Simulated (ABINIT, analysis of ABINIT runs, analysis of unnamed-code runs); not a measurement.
# Reproducing a measured local vibrational mode: Ga-H pair in Si (ABINIT)

How near does this set-up come to the measured local vibrational mode? Subject: Ga-H pair in Si. Set-up: PBE, JTH 2.0 PBE, cutoffs x 0.3, 32-site cell, PBE lattice, k: the single point 1/4 1/4 1/4. The model is a cell of 32 host atoms with Ga put on another atom's site and H put in between. The frequencies come from force constants among the defect atom and its neighbours, with the masses of the isotopes named.

What was measured. Si-H stretch, 1H: 2171 cm⁻¹, by IR absorption (quoted in “Local vibrational modes of impurities in silicon”, 2008, M.D. McCluskey, quoting earlier work (1987)). The runs below try to reproduce this.

Calculated with ABINIT 10.8.3; ABINIT plane-wave DFT, PBE, JTH 2.0 PBE potentials; relaxation of all atoms of a defect supercell.

### 1. Starting point

The cell holds 33 atoms: 31 Si, 1 Ga and 1 H. Its edges and angles: a = 9.518 Å, b = 9.518 Å, c = 9.518 Å, α = 109.5°, β = 109.5°, γ = 109.5°. It derives from Si (space group Fd-3m). Nearest the centre at fractional (0.441, 0.500, 0.500): H33 at 0.57 Å, Ga11 at 1.00 Å, Si23 at 2.06 Å, Si32 at 2.60 Å, Si26 at 2.62 Å, Si27 at 2.63 Å, Si8 at 3.43 Å, Si7 at 3.44 Å.

The host's primitive cell comes from a first run (ABINIT plane-wave DFT, PBE, JTH 2.0 PBE potentials; relaxation of cell and atoms of a defect-free cell): vectors of 3.886, 3.886 and 3.886 Å. That is 20.74 Å³ an atom, 3.6 % over the diffraction cell's volume. The supercell is built on it.

### 2. Relaxation, charge 0

Every later number rests on the structure around the defect, so the atoms are relaxed at the host's lattice first.

Contents of run.abi:

```
# Ga-H pair in Si
acell 3*1.0 Angstrom
rprim
    -5.495323348    5.495323348    5.495323348
     5.495323348   -5.495323348    5.495323348
     5.495323348    5.495323348   -5.495323348
natom 33
ntypat 3
znucl 14 31 1
typat 1 1 1 1 1 1 1 1 1 1 2 1 1 1 1 1 1 1 1 1 1 1 1 1 1 1 1 1 1 1 1 1 3
xred
     0.001457717   -0.001062965    0.499751190
    -0.001846716    0.247545737    0.248324717
     0.002421251    0.501081615    0.001869135
    -0.002158074    0.749893778    0.749930179
     0.250565029   -0.001757456    0.248893095
     0.250748922    0.248777913    0.001174776
     0.251957579    0.502423438    0.751533518
     0.252307350    0.750415760    0.500289674
     0.499108149   -0.002084331    0.000232212
     0.499133953    0.247492199    0.749173368
     0.545983106    0.500923137    0.498823365
     0.501113877    0.750327033    0.248598525
     0.748079293   -0.002067375    0.747739791
     0.748046211    0.247627863    0.498932130
     0.751948040    0.500349876    0.252006553
     0.751760006    0.751687164    0.002479853
    -0.001448317   -0.001813556    0.247512037
    -0.000438149    0.251742394    0.001366071
     0.001507610    0.502528912    0.751030758
    -0.000587046    0.751851677    0.500729611
     0.250780454   -0.001621969   -0.000920893
     0.248098546    0.249809349    0.750523837
     0.226113638    0.501636765    0.502031184
     0.249195951    0.750544207    0.251698981
     0.500842341    0.000736674    0.748563251
     0.502468995    0.251125501    0.501781860
     0.502244191    0.501641608    0.250390989
     0.498045398    0.749865981    0.000415606
     0.747666764   -0.002050865    0.498237176
     0.751558441    0.252385486    0.250605666
     0.751259519    0.499379756   -0.001190023
     0.747752491    0.748508623    0.747790606
     0.382393749    0.501870000    0.500987475
pseudos "Si.xml, Ga.xml, H.xml"
ecut 6.9
pawecutdg 40.0
kptopt 0
nkpt 1
kpt 0.25 0.25 0.25
nsym 1
chkprim 0
maxnsym 12000
nband 80
occopt 3
tsmear 0.01 eV
nstep 100
diemac 4.0
tolrff 0.02
ionmov 22
ntime 70
tolmxf 1.9e-04
paral_kgb 1
npband 4
npfft 1
np_spkpt 1
bandpp 20
wfoptalg 114
iomode 3
prtwf 0
prteig 0
prtebands 0
prtden 0
```

Command:

```bash
$ OMP_NUM_THREADS=1 mpirun -n 4 abinit run.abi > run.log
```

Numbers of over 12 decimals in the logs are rounded to 6 here.

The log of the run:

```text
Symmetries : space group P1 (#  1); Bravais aP (primitive triclinic)
================================================================================
 Values of the parameters that define the memory need of the present run
     intxc =       0    ionmov =      22      iscf =      17    lmnmax =      18
     lnmax =       6     mgfft =      45  mpssoang =       3    mqgrid =    4182
     natom =      33  nloc_mem =       2    nspden =       1   nspinor =       1
    nsppol =       1      nsym =       1    n1xccc =       1    ntypat =       3
    occopt =       3   xclevel =       2
-    mband =          80        mffmem =           1         mkmem =           1
       mpw =         973          nfft =       91125          nkpt =           1
Pmy_natom=         9
 PAW method is used; the additional fine FFT grid is defined by:
   mgfftf=       108    nfftf =   1259712
================================================================================
  Rough estimation (10% accuracy) of disk space for files :
_ WF disk file :      1.190 Mbytes ; DEN or POT disk file :      9.613 Mbytes.
================================================================================

--------------------------------------------------------------------------------
------------- Echo of variables that govern the present computation ------------
--------------------------------------------------------------------------------
-
- outvars: echo of selected default values
-   iomode0 =  0 , fftalg0 =312 , wfoptalg0 = 10
-
- outvars: echo of global parameters not present in the input file
-  max_nthreads =    1
-
 -outvars: echo values of preprocessed input variables --------
-          iomode           3
            acell      1.8897261259E+00  1.8897261259E+00  1.8897261259E+00 Bohr
              amu      2.80855000E+01  6.97230000E+01  1.00794000E+00
           bandpp          20
          chkprim           0
     densfor_pred           6
           diemac      4.00000000E+00
             ecut      6.90000000E+00 Hartree
-          fftalg         312
           ionmov          22
              ixc     -101130
              kpt      2.50000000E-01  2.50000000E-01  2.50000000E-01
           kptopt           0
          maxnsym    ***
            natom          33
            nband          80
            ngfft          45      45      45
          ngfftdg         108     108     108
             nkpt           1
-          npband           4
            nstep         100
             nsym           1
            ntime          70
           ntypat           3
              occ      2.000000  2.000000  2.000000  2.000000  2.000000  2.000000
                       2.000000  2.000000  2.000000  2.000000  2.000000  2.000000
                       2.000000  2.000000  2.000000  2.000000  2.000000  2.000000
                       2.000000  2.000000  2.000000  2.000000  2.000000  2.000000
                       2.000000  2.000000  2.000000  2.000000  2.000000  2.000000
                       2.000000  2.000000  2.000000  2.000000  2.000000  2.000000
                       2.000000  2.000000  2.000000  2.000000  2.000000  2.000000
                       2.000000  2.000000  2.000000  2.000000  2.000000  2.000000
                       2.000000  2.000000  2.000000  2.000000  2.000000  2.000000
                       2.000000  2.000000  2.000000  2.000000  2.000000  2.000000
                       2.000000  2.000000  2.000000  2.000000  2.000000  2.000000
                       2.000000  2.000000  2.000000  0.000000  0.000000  0.000000
                       0.000000  0.000000  0.000000  0.000000  0.000000  0.000000
                       0.000000  0.000000
           occopt           3
        optforces           1
        paral_kgb           1
        pawecutdg      4.00000000E+01 Hartree
           prtden           0
        prtebands           0
           prteig           0
            prtwf           0
            rprim     -5.4953233480E+00  5.4953233480E+00  5.4953233480E+00
                       5.4953233480E+00 -5.4953233480E+00  5.4953233480E+00
                       5.4953233480E+00  5.4953233480E+00 -5.4953233480E+00
          spgroup           1
           tolmxf      1.90000000E-04
           tolrff      2.00000000E-02
           tsmear      3.67493222E-04 Hartree
            typat      1  1  1  1  1  1  1  1  1  1  2  1  1  1  1  1  1  1  1  1
                       1  1  1  1  1  1  1  1  1  1  1  1  3
           useylm           1
         wfoptalg         114
           xangst      2.7324424200E+00  2.7601463452E+00 -2.7441250927E+00
                       2.7351167850E+00 -5.8675545703E-03 -1.4429048534E-02
                       2.7505714422E+00 -2.7300284398E+00  2.7566395541E+00
                       8.2538769232E+00 -1.1659279174E-02 -1.2059349704E-02
                      -1.8845606936E-02  2.7543416792E+00 -4.6997104337E-04
                      -4.3755577953E-03  1.7287105758E-02  2.7386057053E+00
                       5.5063105711E+00  2.7535288054E+00  1.5647927738E-02
                       5.4865203016E+00  1.1986750987E-02  2.7610341917E+00
                      -2.7529386572E+00  2.7554908172E+00  2.7300305115E+00
                       2.7340970948E+00  5.4998027070E+00 -1.3997775557E-02
                       2.4935765845E+00  2.9888147839E+00  3.0118926361E+00
                       2.7356361535E+00 -3.3775960847E-03  5.5109431727E+00
                      -1.3226567374E-02  8.2313704308E+00 -9.4952208393E-03
                      -8.1672484756E-03  5.4917540146E+00  2.7297576028E+00
                       2.2442296068E-03  2.7674707595E+00  5.4969244819E+00
[...]
xcart      5.1635678285E+00  5.2159206599E+00 -5.1856448805E+00
[...]
xred      1.4577170000E-03 -1.0629650000E-03  4.9975119000E-01
[...]
znucl       14.00000   31.00000    1.00000

================================================================================

 chkinp: Checking input parameters for consistency.

================================================================================
== DATASET  1 ==================================================================

iteration_state: {dtset: 1, }
dimensions: {natom: 33, nkpt: 1, mband: 80, nsppol: 1, nspinor: 1, nspden: 1, mpw: 973, }
cutoff_energies: {ecut:   6.9, pawecutdg:  40.0, }
electrons: {nelect:   1.38000000E+02, charge:   0.00000000E+00, occopt:   3.00000000E+00, tsmear:   3.67493222E-04, }
meta: {optdriver: 0, ionmov: 22, optcell: 0, iscf: 17, paral_kgb: 1, }

[...]
cartesian forces (eV/Angstrom) at end:
[...]
frms,max,avg= 2.4621507E-03 7.3784935E-03   2.290E-05 -1.152E-05 -9.787E-06 e/A
 length scales=  1.889726125908  1.889726125908  1.889726125908 bohr
              =  1.000000000000  1.000000000000  1.000000000000 angstroms
 Fermi (or HOMO) energy (hartree) =   0.21535   Average Vxc (hartree)=  -0.34248
 Eigenvalues (hartree) for nkpt=   1  k points:
 kpt#   1, nband= 80, wtk=  1.00000, kpt=  0.2500  0.2500  0.2500 (reduced coord)
[...]
occupation numbers for kpt#   1
[...]
2.00000    2.00000    2.00000    2.00000    2.00000    2.00000    2.00000    2.00000
   2.00000    2.00000    2.00000    2.00000    2.00000    2.00000    2.00000    2.00000
   2.00000    2.00000    2.00000    2.00000    2.00000    2.00000    2.00000    2.00000
   2.00000    2.00000    2.00000    2.00000    2.00000    2.00000    2.00000    2.00000
   2.00000    2.00000    2.00000    2.00000    2.00000    2.00000    2.00000    2.00000
   2.00000    2.00000    2.00000    2.00000    2.00000    2.00000    2.00000    2.00000
   2.00000    2.00000    2.00000    2.00000    2.00000    0.00000    0.00000    0.00000
   0.00000    0.00000    0.00000    0.00000    0.00000    0.00000    0.00000    0.00000

iteration_state     : {dtset: 1, itime: 18, icycle: 1, }
comment             : Components of total free energy in Hartree
kinetic             :  5.30732816599783E+01
hartree             :  4.66523844846354E+01
xc                  : -7.62218215101648E+01
Ewald energy        : -1.59234605120660E+02
psp_core            :  5.25614038037831E+00
local_psp           : -1.28669274107853E+02
PAW spherical_terms :  5.64706193592450E+01
internal            : -2.02673274854442E+02
'-kT*entropy'       :  2.16189215067479E-15
total_energy        : -2.02673274854442E+02
total_energy_eV     : -5.51502076380208E+03

iteration_state     : {dtset: 1, itime: 18, icycle: 1, }
comment             : '"Double-counting" decomposition of free energy'
band_energy         : -4.20146443808364E+00
Ewald energy        : -1.59234605120660E+02
psp_core            :  5.25614038037831E+00
xc_dc               : -6.73962284597798E+01
PAW spherical_terms :  2.29028824443522E+01
internal            : -2.02673275193793E+02
'-kT*entropy'       :  2.16189215067479E-15
total_energy_dc     : -2.02673275193793E+02
total_energy_dc_eV  : -5.51502077303631E+03

iteration_state     : {dtset: 1, itime: 18, icycle: 1, }
comment             : 'Components of total free energy, including PAW core contributions'
Total energy        : -1.09351635616576E+04
Total energy DC     : -1.09351635619970E+04
Total energy (eV)   : -2.97560959339243E+05
Total energy DC (eV): -2.97560959348477E+05

 rms coord change=  4.3948E-03   atom, delta coord (reduced):
[...]
26       -0.000652235346     -0.012277244493     -0.001992557690
    27       -0.000288102684     -0.001933670631     -0.011483511070
    28        0.002920453031      0.001577143723     -0.000294954172
    29        0.004166787513      0.000177576260      0.001662677189
    30       -0.005717743930     -0.004229802747     -0.002312213498
    31        0.000614787678      0.000442247809     -0.000653816441
    32        0.015155341904      0.011868005322      0.012686174449
    33       -0.007436249660      0.003394315279      0.003452115069

 Cartesian components of stress tensor (hartree/bohr^3)
  sigma(1 1)=  4.09390107E-04  sigma(3 2)= -8.35379318E-06
  sigma(2 2)=  4.10156001E-04  sigma(3 1)=  9.15162057E-06
  sigma(3 3)=  4.10301962E-04  sigma(2 1)=  9.33758506E-06

-Cartesian components of stress tensor (GPa)         [Pressure= -1.2061E+01 GPa]
- sigma(1 1)=  1.20446728E+01  sigma(3 2)= -2.45777081E-01
- sigma(2 2)=  1.20672062E+01  sigma(3 1)=  2.69249973E-01
- sigma(3 3)=  1.20715005E+01  sigma(2 1)=  2.74721237E-01

== END DATASET(S) ==============================================================
================================================================================

 -outvars: echo values of variables after computation  --------
-          iomode           3
            acell      1.8897261259E+00  1.8897261259E+00  1.8897261259E+00 Bohr
              amu      2.80855000E+01  6.97230000E+01  1.00794000E+00
           bandpp          20
          chkprim           0
     densfor_pred           6
           diemac      4.00000000E+00
             ecut      6.90000000E+00 Hartree
           etotal     -2.0267327519E+02
            fcart      3.3654149359E-05 -3.5374547211E-05 -6.3782459029E-06
[...]
-          fftalg         312
           ionmov          22
              ixc     -101130
              kpt      2.50000000E-01  2.50000000E-01  2.50000000E-01
           kptopt           0
          maxnsym    ***
            natom          33
            nband          80
            ngfft          45      45      45
          ngfftdg         108     108     108
             nkpt           1
-          npband           4
            nstep         100
             nsym           1
            ntime          70
           ntypat           3
              occ      2.000000  2.000000  2.000000  2.000000  2.000000  2.000000
                       2.000000  2.000000  2.000000  2.000000  2.000000  2.000000
                       2.000000  2.000000  2.000000  2.000000  2.000000  2.000000
                       2.000000  2.000000  2.000000  2.000000  2.000000  2.000000
                       2.000000  2.000000  2.000000  2.000000  2.000000  2.000000
                       2.000000  2.000000  2.000000  2.000000  2.000000  2.000000
                       2.000000  2.000000  2.000000  2.000000  2.000000  2.000000
                       2.000000  2.000000  2.000000  2.000000  2.000000  2.000000
                       2.000000  2.000000  2.000000  2.000000  2.000000  2.000000
                       2.000000  2.000000  2.000000  2.000000  2.000000  2.000000
                       2.000000  2.000000  2.000000  2.000000  2.000000  2.000000
                       2.000000  2.000000  2.000000  0.000000  0.000000  0.000000
                       0.000000  0.000000  0.000000  0.000000  0.000000  0.000000
                       0.000000  0.000000
           occopt           3
        optforces           1
        paral_kgb           1
        pawecutdg      4.00000000E+01 Hartree
           prtden           0
        prtebands           0
           prteig           0
            prtwf           0
            rprim     -5.4953233480E+00  5.4953233480E+00  5.4953233480E+00
[...]
spgroup           1
           strten      4.0939010672E-04  4.1015600084E-04  4.1030196200E-04
[...]
tolmxf      1.90000000E-04
           tolrff      2.00000000E-02
           tsmear      3.67493222E-04 Hartree
            typat      1  1  1  1  1  1  1  1  1  1  2  1  1  1  1  1  1  1  1  1
                       1  1  1  1  1  1  1  1  1  1  1  1  3
           useylm           1
         wfoptalg         114
           xangst      2.7483319025E+00  2.7452085035E+00 -2.7445176876E+00
[...]
xcart      5.1935945988E+00  5.1876922302E+00 -5.1863867772E+00
[...]
xred      6.2854895823E-05  3.4704190296E-04  4.9983777643E-01
[...]
5.0181675965E-01  2.3884825651E-01  4.9978930231E-01
                       5.0195608832E-01  4.9970793737E-01  2.3890747793E-01
                       5.0096585103E-01  7.5144312472E-01  1.2065182793E-04
                       7.5183355151E-01 -1.8732887397E-03  4.9989985319E-01
                       7.4584069707E-01  2.4815568325E-01  2.4829345250E-01
                       7.5187430668E-01  4.9982200381E-01 -1.8438394406E-03
                       7.6290783290E-01  7.6037662832E-01  7.6047678045E-01
                       3.7495749934E-01  5.0526431528E-01  5.0443959007E-01
            znucl       14.00000   31.00000    1.00000

================================================================================
[key lines of the parts left out:]
pressure_GPa:  -1.2061E+01
```

It took 9.1 min on 4 MPI ranks of Arm Neoverse N1, shared host; peak memory 1.7 GiB.

The run converged, but on settings that a careful run would not use, so its numbers are not the defect's.

(Part 1 of 2 ends here.)

[Logs are printed without paths, hosts, clocks, repeated set-up lines and the standing remarks that a program may print on its own settings, such as how far it seeks lower states.]

[Hosts, paths, dates, database ids (printed as entryN), source tags and the programs' standing remarks are cut or masked in the printed files.]

[For some hosts the program warned that the k-mesh of the response run may be too coarse for force constants and the static dielectric constant; such warnings are not shown here.]
